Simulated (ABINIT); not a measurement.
CsH (Fm-3m), treated twice.

The database entry behind the starting cell differs from later determinations by our own check (0.1 to 0.3 % short, probably kX units), so it need not match the best structure at ambient conditions.

```cif
data_structure
_symmetry_space_group_name_H-M 'P 1'
_symmetry_Int_Tables_number 1
_cell_length_a 4.5085
_cell_length_b 4.5085
_cell_length_c 4.5085
_cell_angle_alpha 60.000
_cell_angle_beta 60.000
_cell_angle_gamma 60.000
_cell_volume 64.80
loop_
_atom_site_label
_atom_site_type_symbol
_atom_site_fract_x
_atom_site_fract_y
_atom_site_fract_z
_atom_site_occupancy
Cs1 Cs 0.00000 0.00000 0.00000 1
H2 H 0.50000 0.50000 0.50000 1
```

The cell and positions come from the Crystallography Open Database and are kept as given unless a step says otherwise. Spin-orbit coupling is left out unless a run names it.

The first (ABINIT, G0W0 on LDA, norm-conserving files, 4×4×4 mesh, 31 bands, screening to 87.1 eV, Godby-Needs plasmon pole) moved the gap on the mesh from 1.96 eV to 3.95 eV.

**Question.** What gap does the second give (ABINIT, QSGW on LDA, norm-conserving files, 4×4×4 mesh, 31 bands, screening to 87.1 eV, Godby-Needs plasmon pole, carried to self-consistency)?

5.00 eV, that is +1.05 eV from the first. Updating levels and orbitals weakens the screening, and without vertex terms the gap overshoots.

In the updated screening the q = 0 part is built from Kohn-Sham bands under a rigid shift, the other q from the quasiparticle levels.

The many-body steps are scalar-relativistic: spin-orbit coupling is not in them.

Wall times in the study that this comes from, which may hold more runs than are used here (ABINIT, LDA, CsH, 2 atoms, cutoff 31 Ha), all on 4 MPI ranks of Arm Neoverse V1, shared host:

| run | k-mesh | bands | screening cutoff | frequencies | runs | wall time |
| --- | --- | --- | --- | --- | --- | --- |
| SCF | 6×6×6 | – | – | – | 1 | 7.9 s |
| states at fixed density | 4×4×4 | 35 | – | – | 1 | 8.5 s |
| screening | 4×4×4 | 31 | 3.2 Ha | plasmon pole | 1 | 4.7 s |
| G0W0 self-energy | 4×4×4 | 31 | 3.2 Ha | plasmon pole | 1 | 3.7 s |
| QSGW self-energy, one cycle | 4×4×4 | 31 | 3.2 Ha | plasmon pole | 7 | 31 to 32 s each |
| screening, one cycle | 4×4×4 | 31 | 3.2 Ha | plasmon pole | 11 | 2.8 to 4.2 s each |

Each time is that of one step. Some steps read the files of earlier runs, which need not all be listed here.

[Paths, hosts, dates, memory and timing lines, banners, echoed tables and standing remarks are left out of the program output.]

[Logs are printed without paths, hosts, clocks, repeated set-up lines and the standing remarks that a program may print on its own settings, such as how far it seeks lower states.]

[Runs of the session that timed out or met a known fault of the program may be left out.]

[Hosts, paths, dates, database ids (printed as entryN), source tags and the programs' standing remarks are cut or masked in the printed files.]

[G0W0 gaps are taken among the corrected bands and points alone; a level outside them can change the order at an edge.]

[Where the unnamed code stands beside ABINIT at settings called matched, ABINIT's density can come from a denser mesh and the files from another edition; pairs whose starting gaps differed by over 0.03 eV were left out, so agreement reads better than it is.]
